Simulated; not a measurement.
**Cs with Rb on a Cs site: spectral function in the small cell's zone**

Aim: the bands of Cs with Rb on a Cs site unfolded onto the small cell's zone, to see what the defect does to them. Spin–orbit coupling is left out of the bands throughout.

Calculated with an electronic-structure code; DFT, LDA, plane-wave PAW, default files, scalar-relativistic.

## 1. The host crystal

It takes space group Im-3m (No. 229, cubic). Conventional cell: a = 6.067 Å, b = 6.067 Å, c = 6.067 Å, α = 90.00°, β = 90.00°, γ = 90.00°.

## 2. The host crystal

The perfect host is the reference for the supercell.

The input, input.yaml:

```yaml
crystal:
  lattice:
    - [-3.0335, 3.0335, 3.0335]
    - [3.0335, -3.0335, 3.0335]
    - [3.0335, 3.0335, -3.0335]
  atoms:
    - { symbol: Cs, position: [0.0, 0.0, 0.0] }
kpoints:
  mp_grid: { grid: [6, 6, 6] }
scf:
  occupations: { method: fermi_dirac, width: 0.05 }
  n_extra_bands: 4
hamiltonian:
  xc: lda
  pseudopotentials: { kind: paw }
output:
  forces: true
  stress: true
```

Command:

```bash
$ dft run input.yaml --threads 2 --pin off --max-ram 6144MiB --backend cpu --events-out ev --progress --plain --runs-dir out
```

Numbers of over 12 decimals in the logs are rounded to 6 here.

Output:

```text
scf.n_extra_bands = 4 over 5 filled bands (N_el = 9.0): the run solves 9 bands
Engine: dft, aarch64-unknown-linux-gnu
Pseudopotentials: kind: paw
Pseudopotential: Cs, paw, valence charge 9, recommended cutoff 420 eV (normal), Cs.paw
Functional definition: SPW92
  exchange = slater_x
  correlation = pw_c
Crystal: 1 atoms, lattice volume = 111.659 Å³
Basis set: ecut = 420 eV, 2171 PW (Γ)
Bands: 9, of which v1, the nominal top of the filled ones, is band 5 counted from 1 (4 counted from 0)
Symmetry: 48 space group operations
Space group: Im-3m (ITA 229), of the structure as read, at distance tolerance 4.8e-5 Å
k-points: 16 of 216
Non-local potential: Cs, projectors of the file, l = 0: 3, l = 1: 2, l = 2: 2, l = 3: 2
PAW form: soft (Blöchl's): semilocal exchange-correlation on the pseudo side does not see the compensation charge
PAW frozen core: Cs, regenerated for the run's functional, and the local potential with it (the file was generated under x = pbe(κ = 0.804, μ = 0.219515), c = pbe(β = 0.066725))
PAW one-centre angular grid: Cs, 194 points (default); XC on 64 Gauss nodes
Initial density: superposition of atomic densities (neutral atoms: chi_scale 0, normalization atom), corrected by the library's trained network
Initial wavefunctions: pseudopotential atomic-orbital guess
Functional: x = slater, c = lda
SCF iter   1: F=—  HF=-5504.847205 eV  |F-HF|=—  |Δ(HF+E_count)|=         —  Δρ=1.83e-3  dr2=2.59e-3  ethr=1.77e-3  ⟨swp⟩=6.0  Hψ=1190  notcnv=0
preconditioner: auto → Kerker (q_TF=auto, 1.793 Å⁻¹)  [metal: Δε(μ)=0.107 eV  Ē_g=2.762 eV  σ=0.050 eV  W_gap=0.41  n_scr=12 (ndim 8)  ℏωp=3.5 eV  f_vac=0.000  D(μ)=2.57/eV (n_scr^D=12)]
SCF iter   2: F=—  HF=-5504.846432 eV  |F-HF|=—  |Δ(HF+E_count)|=   7.72e-4  Δρ=9.80e-4  dr2=8.20e-4  ethr=2.88e-5  ⟨swp⟩=2.8  Hψ=345  notcnv=0
SCF iter   3: F=—  HF=-5504.846426 eV  |F-HF|=—  |Δ(HF+E_count)|=   6.37e-6  Δρ=1.72e-4  dr2=6.04e-5  ethr=9.11e-6  ⟨swp⟩=2.2  Hψ=208  notcnv=0
SCF iter   4: F=—  HF=-5504.846463 eV  |F-HF|=—  |Δ(HF+E_count)|=   3.67e-5  Δρ=6.21e-5  dr2=8.84e-6  ethr=6.71e-7  ⟨swp⟩=1.6  Hψ=153  notcnv=0
SCF iter   5: F=—  HF=-5504.846465 eV  |F-HF|=—  |Δ(HF+E_count)|=   2.46e-6  Δρ=2.13e-5  dr2=8.62e-7  ethr=9.82e-8  ⟨swp⟩=2.4  Hψ=192  notcnv=0
SCF iter   6: F=-5504.846465 eV  HF=-5504.846465 eV  |F-HF|=3.22e-9  |Δ(HF+E_count)|=   2.48e-7  Δρ=2.65e-6  dr2=1.18e-8  ethr=1.11e-9  ⟨swp⟩=3.0  Hψ=545  notcnv=0
SCF 1 converged in 6 iterations: F = -5504.846465 eV  dr2 = 1.18e-8
  greatest PAW one-centre occupation: 0.933 electrons in one spin orbital (limit 2), on the Cs atom at site 0 (counted from 0), in its partial waves of l = 0
SCF converged after 6 iterations
Free energy (F): -5504.846465 eV
Harris-Foulkes:  -5504.846465 eV  (|F-HF|=3.22e-9)
Internal energy: -5504.828013 eV  (E = F + TS)
E sigma→0 (E₀):  -5504.837239 eV
Entropy (-TS):   -0.018452 eV (-18.452 meV/atom)
Fermi energy:    2.123934 eV
--- Per-component energies (eV) ---
  E_band       = -92.853311
  E_kinetic    = 140.937693
  E_local      = -390.827127  (includes V_loc(G=0)·N_el)
  E_nonlocal   = 32.704320
  E_hartree    = 136.057658
  E_xc         = -171.163779
  E_vxc        = -124.465659  (∫ρ·V_xc dr)
  E_paw        = -4902.988858  (= ΣΔE_a)
  E_vpaw       = -23.315884  (= ΣTr[D̂ρ^β])
  E_aug_tail   = -0.000001  (compensation charges beyond the density's cutoff)
  E_ewald      = -349.818476
  E_core_change = 0.270556  (= ΣΔE_core)
  E_smearing   = -0.018452  (= −TS)
  E_closure    = -0.000000  (closes the sum)
  Σ components = -5504.846465   (vs F -5504.846465, Δ=0.00e0)
--- Forces (eV/Å), atoms counted from 1 ---
  atom   1  Cs    -0.00000000    -0.00000000    -0.00000000
  max |Σ_I F_I| component: 2.14e-31 eV/Å
--- Stress (GPa, compression-positive) ---
       -0.284609      -0.000000       0.000000
       -0.000000      -0.284609       0.000000
        0.000000      -0.000000      -0.284609
  P = ⅓ Tr σ = -0.2846 GPa (-2.846 kbar)
```

Run time: 0.68 s. Hardware: 2 threads of Arm Neoverse V1, shared host; peak memory 0.33 GiB; 1.1 s of CPU time.

Reading the cycles: dr2 is the Hartree energy of the density residual (eV), the measure of convergence; HF is the Harris–Foulkes estimate of the energy, which meets the free energy F at convergence.

Numbers from this step:

```yaml
free_energy: -5504.8465 eV
energy_at_zero_smearing: -5504.8372 eV
smearing_term_ts: 0.01845 eV
fermi_energy: 2.124 eV
symmetry_operations: 48
pressure: -0.2846 GPa
```

The run ends at a pressure of -0.28 GPa.

## 3. Relaxing the atoms

System of this step: Cs15Rb. The cell holds 16 atoms: 15 Cs and 1 Rb. Cell: a = 13.223 Å, b = 13.223 Å, c = 13.223 Å, α = 118.3°, β = 80.9°, γ = 118.3°. It derives from Cs. How the cell was made: dopant; site: Cs; dopant: Rb. Nearest the centre at fractional (0.438, 0.125, 0.938): Rb3 at 0.00 Å, Cs2 at 5.25 Å, Cs4 at 5.25 Å, Cs5 at 5.25 Å, Cs14 at 5.25 Å, Cs11 at 5.25 Å, Cs7 at 5.25 Å, Cs16 at 5.25 Å.

Atoms near a foreign or missing neighbour move off the ideal sites, so they are relaxed first.

The input, input.yaml:

```yaml
crystal:
  lattice:
    - [-9.1005, 9.1005, 3.0335]
    - [9.1005, -3.0335, 9.1005]
    - [3.0335, 9.1005, -9.1005]
  atoms:
    - { symbol: Cs, position: [0.0, 0.0, 0.0] }
    - { symbol: Cs, position: [0.5, 0.0, 0.5] }
    - { symbol: Rb, position: [0.4375, 0.125, 0.9375] }
    - { symbol: Cs, position: [0.375, 0.25, 0.375] }
    - { symbol: Cs, position: [0.3125, 0.375, 0.8125] }
    - { symbol: Cs, position: [0.25, 0.5, 0.25] }
    - { symbol: Cs, position: [0.1875, 0.625, 0.6875] }
    - { symbol: Cs, position: [0.125, 0.75, 0.125] }
    - { symbol: Cs, position: [0.0625, 0.875, 0.5625] }
    - { symbol: Cs, position: [0.9375, 0.125, 0.4375] }
    - { symbol: Cs, position: [0.875, 0.25, 0.875] }
    - { symbol: Cs, position: [0.8125, 0.375, 0.3125] }
    - { symbol: Cs, position: [0.75, 0.5, 0.75] }
    - { symbol: Cs, position: [0.6875, 0.625, 0.1875] }
    - { symbol: Cs, position: [0.625, 0.75, 0.625] }
    - { symbol: Cs, position: [0.5625, 0.875, 0.0625] }
kpoints:
  mp_grid: { grid: [4, 4, 4] }
scf:
  occupations: { method: fermi_dirac, width: 0.05 }
  n_extra_bands: 18
hamiltonian:
  xc: lda
  pseudopotentials: { kind: paw }
output:
  forces: true
relax:
  f_tol: 0.04
  max_steps: 40
```

Output:

```text
[...]
Crystal: 16 atoms, lattice volume = 1786.537 Å³
Basis set: ecut = 420 eV, 34885 PW (Γ)
Bands: 90, of which v1, the nominal top of the filled ones, is band 72 counted from 1 (71 counted from 0)
Symmetry: 4 space group operations
[...]
k-points: 24 of 64
[...]
SCF iter   1: F=—  HF=-85743.525253 eV  |F-HF|=—  |Δ(HF+E_count)|=         —  Δρ=1.89e-3  dr2=5.83e-2  ethr=1.77e-3  ⟨swp⟩=14.4  Hψ=11798  notcnv=0  defer=3
[...]
SCF iter   6: F=-85743.511777 eV  HF=-85743.511780 eV  |F-HF|=3.11e-6  |Δ(HF+E_count)|=   6.47e-6  Δρ=6.85e-6  dr2=5.82e-6  ethr=2.05e-8  ⟨swp⟩=3.6  Hψ=8125  notcnv=0
SCF 1 converged in 6 iterations: F = -85743.511777 eV  dr2 = 5.82e-6
[...]
relax step   1: F+E_penalty+E_count = -85743.51177663 eV  Δ(F+E_penalty+E_count) = +0.000e0 eV  max|allowed force component| = 1.194e-2 eV/Å  Δτ_max = 0.0000 Å  (6 SCF iters, dr2 threshold 4.00e-5 eV, accepted)
[...]
iter 1 solved again at ethr=4.04e-9 eV; its pass at ethr=3.10e-3 eV (dr2=5.82e-6 eV) is discarded
[...]
SCF iter   3: F=-85743.511779 eV  HF=-85743.511779 eV  |F-HF|=2.34e-8  |Δ(HF+E_count)|=   5.73e-7  Δρ=1.35e-6  dr2=6.27e-8  ethr=6.94e-11  ⟨swp⟩=5.9  Hψ=9845  notcnv=0
SCF 2 converged in 3 iterations: F = -85743.511779 eV  dr2 = 6.27e-8
relax step   2: F+E_penalty+E_count = -85743.51177884 eV  Δ(F+E_penalty+E_count) = -2.215e-6 eV  max|allowed force component| = 1.197e-2 eV/Å  Δτ_max = 0.0000 Å  (3 SCF iters, accepted)
SCF converged after 3 iterations
Free energy (F): -85743.511779 eV
[...]
Internal energy: -85743.336706 eV  (E = F + TS)
E sigma→0 (E₀):  -85743.424242 eV
Entropy (-TS):   -0.175073 eV (-10.942 meV/atom)
Fermi energy:    2.048243 eV
[...]
--- Forces (eV/Å), atoms counted from 1 ---
  atom   1  Cs    -0.01196848     0.01179424     0.01088233
  atom   2  Cs     0.01088233     0.01179424    -0.01196848
  atom   3  Rb     0.00000000     0.00000000     0.00000000
  atom   4  Cs    -0.01088233    -0.01179424     0.01196848
  atom   5  Cs    -0.01184372     0.01129486    -0.01184372
  atom   6  Cs    -0.00445974    -0.00100992     0.00056440
  atom   7  Cs     0.01089913     0.01139868     0.01089913
  atom   8  Cs    -0.00056440     0.00100992     0.00445974
  atom   9  Cs     0.00019172     0.00327171     0.00019172
  atom  10  Cs     0.00000000     0.00000000    -0.00000000
  atom  11  Cs     0.01196848    -0.01179424    -0.01088233
  atom  12  Cs    -0.00019172    -0.00327171    -0.00019172
  atom  13  Cs     0.00056440    -0.00100992    -0.00445974
  atom  14  Cs    -0.01089913    -0.01139868    -0.01089913
  atom  15  Cs     0.00445974     0.00100992    -0.00056440
  atom  16  Cs     0.01184372    -0.01129486     0.01184372
  max |Σ_I F_I| component: 5.20e-18 eV/Å
--- Relaxed structure (2 steps of the walk, 2 accepted, 0 SCFs on fresh bases) ---
  F+E_penalty+E_count = -85743.51177884 eV   max|allowed force component| = 1.197e-2 eV/Å
  atoms:
    - { symbol: Cs, position: [0.0, 0.0, 0.0] }
    - { symbol: Cs, position: [0.500000, -5.551115123125783e-17, 0.500000] }
    - { symbol: Rb, position: [0.437500, 0.125, 0.937500] }
    - { symbol: Cs, position: [0.375000, 0.25, 0.375000] }
    - { symbol: Cs, position: [0.312500, 0.375, 0.812500] }
    - { symbol: Cs, position: [0.25, 0.5, 0.25] }
    - { symbol: Cs, position: [0.187500, 0.625, 0.6875] }
    - { symbol: Cs, position: [0.125, 0.750000, 0.125] }
    - { symbol: Cs, position: [0.062500, 0.875000, 0.5625] }
    - { symbol: Cs, position: [0.937500, 0.125000, 0.437500] }
    - { symbol: Cs, position: [0.875000, 0.250000, 0.875000] }
    - { symbol: Cs, position: [0.812500, 0.375, 0.312500] }
    - { symbol: Cs, position: [0.750000, 0.5, 0.750000] }
    - { symbol: Cs, position: [0.6875, 0.625, 0.187500] }
    - { symbol: Cs, position: [0.625000, 0.75, 0.625000] }
    - { symbol: Cs, position: [0.5625, 0.875000, 0.062500] }
```

The job ended after 3.7 min (2 threads; peak memory 4.1 GiB; 7.3 min of CPU time).

No atom moved by 0.005 Å in the relaxation.

Numbers from this step:

| Quantity | Value |
| --- | --- |
| free energy | -85743.5118 eV |
| energy at zero smearing | -85743.4242 eV |
| smearing term TS | 0.1751 eV |
| Fermi energy | 2.048 eV |
| symmetry operations | 4 |

## 4. Unfolding onto the small cell

The supercell folds the bands of 16 small cells together. Projecting each state on the small cell's wave vectors undoes that and gives the initial-state part of what angle-resolved photoemission maps, without matrix elements.

Edit input.yaml of step 3 so:

```diff
@@ -26,3 +26,3 @@
   occupations: { method: fermi_dirac, width: 0.05 }
-  n_extra_bands: 18
+  n_extra_bands: 83
 hamiltonian:
@@ -32,4 +32,24 @@
   forces: true
-relax:
-  f_tol: 0.04
-  max_steps: 40
+  stress: true
+  dos:
+    projected: true
+    de: 0.05
+    e_range: [-30, 12]
+    method: { smearing: { sigma: 0.1, scheme: gaussian } }
+  eigenstates:
+    kpoints:
+      - [0.0, 0.0, 0.0]
+      - [0.15, -0.05, 0.15]
+      - [0.3, -0.1, 0.3]
+      - [0.45, -0.15, 0.45]
+      - [-0.4, -0.2, -0.4]
+      - [-0.25, -0.25, -0.25]
+      # [... 30 more points ...]
+      - [0.125, -0.125, -0.375]
+      - [0.0625, -0.3125, -0.1875]
+    e_range: [-9.0, 4.0]
+    unfold: { supercell_matrix: [[2, -1, 0], [1, 3, 1], [0, -1, 2]] }
+  write_density: true
+  write_potential: true
+  elf: true
+  volumetric_format: npy
```

Output:

```text
[...]
Crystal: 16 atoms, lattice volume = 1786.537 Å³
Basis set: ecut = 420 eV, 34885 PW (Γ)
Bands: 155, of which v1, the nominal top of the filled ones, is band 72 counted from 1 (71 counted from 0)
Symmetry: 4 space group operations
[...]
k-points: 24 of 64
[...]
SCF iter   1: F=—  HF=-85743.517292 eV  |F-HF|=—  |Δ(HF+E_count)|=         —  Δρ=1.88e-3  dr2=5.72e-2  ethr=1.77e-3  ⟨swp⟩=11.2  Hψ=26643  notcnv=0  defer=340
[...]
SCF iter   8: F=-85743.511779 eV  HF=-85743.511779 eV  |F-HF|=1.68e-8  |Δ(HF+E_count)|=   7.20e-8  Δρ=1.07e-6  dr2=5.40e-8  ethr=6.94e-11  ⟨swp⟩=23.8  Hψ=35102  notcnv=0
SCF 1 converged in 8 iterations: F = -85743.511779 eV  dr2 = 5.40e-8
[...]
NSCF: frozen V_eff on 38 k-points
SCF converged after 8 iterations
Free energy (F): -85743.511779 eV
[...]
Internal energy: -85743.336706 eV  (E = F + TS)
E sigma→0 (E₀):  -85743.424243 eV
Entropy (-TS):   -0.175073 eV (-10.942 meV/atom)
Fermi energy:    2.048235 eV
[...]
--- Forces (eV/Å), atoms counted from 1 ---
  atom   1  Cs    -0.01196653     0.01179179     0.01088083
  atom   2  Cs     0.01088083     0.01179179    -0.01196653
  atom   3  Rb    -0.00000000     0.00000000    -0.00000000
  atom   4  Cs    -0.01088083    -0.01179179     0.01196653
  atom   5  Cs    -0.01184257     0.01129172    -0.01184257
  atom   6  Cs    -0.00445732    -0.00101033     0.00056388
  atom   7  Cs     0.01089719     0.01139661     0.01089719
  atom   8  Cs    -0.00056388     0.00101033     0.00445732
  atom   9  Cs     0.00019228     0.00326897     0.00019228
  atom  10  Cs     0.00000000     0.00000000    -0.00000000
  atom  11  Cs     0.01196653    -0.01179179    -0.01088083
  atom  12  Cs    -0.00019228    -0.00326897    -0.00019228
  atom  13  Cs     0.00056388    -0.00101033    -0.00445732
  atom  14  Cs    -0.01089719    -0.01139661    -0.01089719
  atom  15  Cs     0.00445732     0.00101033    -0.00056388
  atom  16  Cs     0.01184257    -0.01129172     0.01184257
  max |Σ_I F_I| component: 8.67e-18 eV/Å
--- Stress (GPa, compression-positive) ---
       -0.318634       0.003938       0.002213
        0.003938      -0.317250       0.003938
        0.002213       0.003938      -0.318634
  P = ⅓ Tr σ = -0.3182 GPa (-3.182 kbar)
--- Band table (eV; the first three rows and the last of 24) ---
  k-point 0: bands = [... 68 lower, 1.6904, 1.9208, 1.9345, 1.9369, 1.9620, 1.9628, 1.9682, 2.0656, ... 79 higher]
  k-point 1: bands = [... 68 lower, 1.7377, 1.7592, 1.7773, 1.8355, 1.9949, 2.1908, 2.2202, 2.2265, ... 79 higher]
  k-point 2: bands = [... 68 lower, 1.7147, 1.7194, 1.8398, 1.8473, 2.0148, 2.0269, 2.4199, 2.4360, ... 79 higher]
  k-point 23: bands = [... 68 lower, 1.4159, 1.4258, 2.0545, 2.0706, 2.0883, 2.4683, 2.4715, 2.4789, ... 79 higher]
```

The job ended after 18 min (2 threads; peak memory 5.4 GiB).

Numbers from this step:

| Item | Value |
| --- | --- |
| pressure | -0.3182 GPa |
| zero of energy | Fermi level |
| share of occupied states in no projected shell | 0.0028 of the occupied states in the window |
| DOS at the Fermi level | 21.58 states/eV/cell |

A(k,E), total over k along the path and E. Zero: Fermi level.

Ten even steps from '_' (0.00 eV⁻¹) to '@' (3.48 eV⁻¹), each cell a mean:
```
##==::++--..--==--::::==##%%######@@##==..::####==----..----
**%%++--++%%@@##==..::....==******::__::..::::::==##==::::..
**##@@%%**==....==++::__..++##**##--____--::____....::::____
__....==::______..::----++--..__..++++::........::......::--
________----::::--------::__________--**@@@@%%%%==::++%%++--
________..==****++++::..______________::--::==--==++==----::
________::________..----..__________..::________________::--
______::________________::________..::______________________
__..--..__________________--..__..::________________________
--::________________________::--::__________________________
____________________________________________________________
____________________________________________________________
____________________________________________________________
____________________________________________________________
____________________________________________________________
____________________________________________________________
____________________________________________________________
____________________________________________________________
____________________________________________________________
____________________________________________________________
____________________________________________________________
____________________________________________________________
```
Columns: k along the path (Å⁻¹) from 0 to 4.81 (not evenly spaced); rows upwards: E (eV) from -8.7 to 3.59.

Peaks of A(k,E) at the labelled points: for each region the eleven nearest the zero at most, each over 6 % of that point's highest, less those above the energy where the solved bands run out; weight and spread sum the levels within three half widths or 0.3 eV, so near peaks share levels. Peaks of the spectral function:

```
point  weight on  E (eV)  A (1/eV)  weight near the peak  rms spread of levels (eV)
    Γ      total   -1.72     2.128                 0.998                          0
    Γ      total     2.5     5.688                 2.936                      0.078
    Γ      total    3.38     3.893                 1.928                      0.072
    H      total    0.68     4.123                 1.986                      0.042
    H      total    3.06       6.3                     3                      0.031
    N      total    0.02     2.171                 0.993                      0.014
    N      total    0.96     2.247                 1.005                      0.035
    N      total    1.64      2.03                 0.995                       0.09
    N      total    3.18     2.106                 1.005                      0.072
    P      total    1.04     6.165                 2.968                      0.036
    P      total    2.28     2.212                 0.998                      0.036
```

The DOS has structure finer than the step of the table below, so its rows give means over 2 eV, whole bins alone (the curve runs from -30.0 to 3.62 eV). Peaks (eV: height): total -23.9: 156, -10.6: 375; Cs 5p -10.6: 374; Cs 6s 0.0: 18.5; Cs 6p* 1.0: 54.8, 3.2: 61.6; Rb 4p -13.0: 29.6.

* holds the states left over by the projection beside any projected weight of its own, shared among the starred shells. Table of DOS by E, zero at the Fermi level; means over each step; 7 of 9 lines; values in states/eV/cell:

```
E (eV)  total    Cs 5p    Cs 6s   Cs 6p*  Rb 4p    Rb 5s   Rb 5p*
   -28  0.901        0  0.00185        0      0   3.6e-5        0
   -26      0        0        0        0      0        0        0
   -24   15.0        0   0.0587        0      0  0.00300        0
   -22      0        0        0        0      0        0        0
   -20      0        0        0        0      0        0        0
   -18      0        0        0        0      0        0        0
   -16      0        0        0        0      0        0        0
   -14  0.942        0  0.00217        0  0.939        0        0
   -12   2.06  0.00113  0.00474        0   2.05        0        0
   -10   45.0     44.8    0.181  0.00483      0  0.00996   7.7e-4
    -8      0        0        0        0      0        0        0
    -6      0        0        0        0      0        0        0
    -4      0        0        0        0      0        0        0
    -2   1.67        0     1.53   0.0300      0    0.109  0.00121
     0   19.2        0     11.0     6.99      0    0.729    0.461
     2   37.8        0     1.25     34.2      0   0.0905     2.28
```

(Continued in part 2 of 2.)

[Logs are printed without paths, hosts, clocks, repeated set-up lines and the standing remarks that a program may print on its own settings, such as how far it seeks lower states.]

[Hosts, paths, dates, database ids (printed as entryN), source tags and the programs' standing remarks are cut or masked in the printed files.]

[Maps of the electrostatic potential energy from the program leave out the sawtooth potential of an applied field or a dipole correction, so their vacuum need not be flat; work functions include it.]
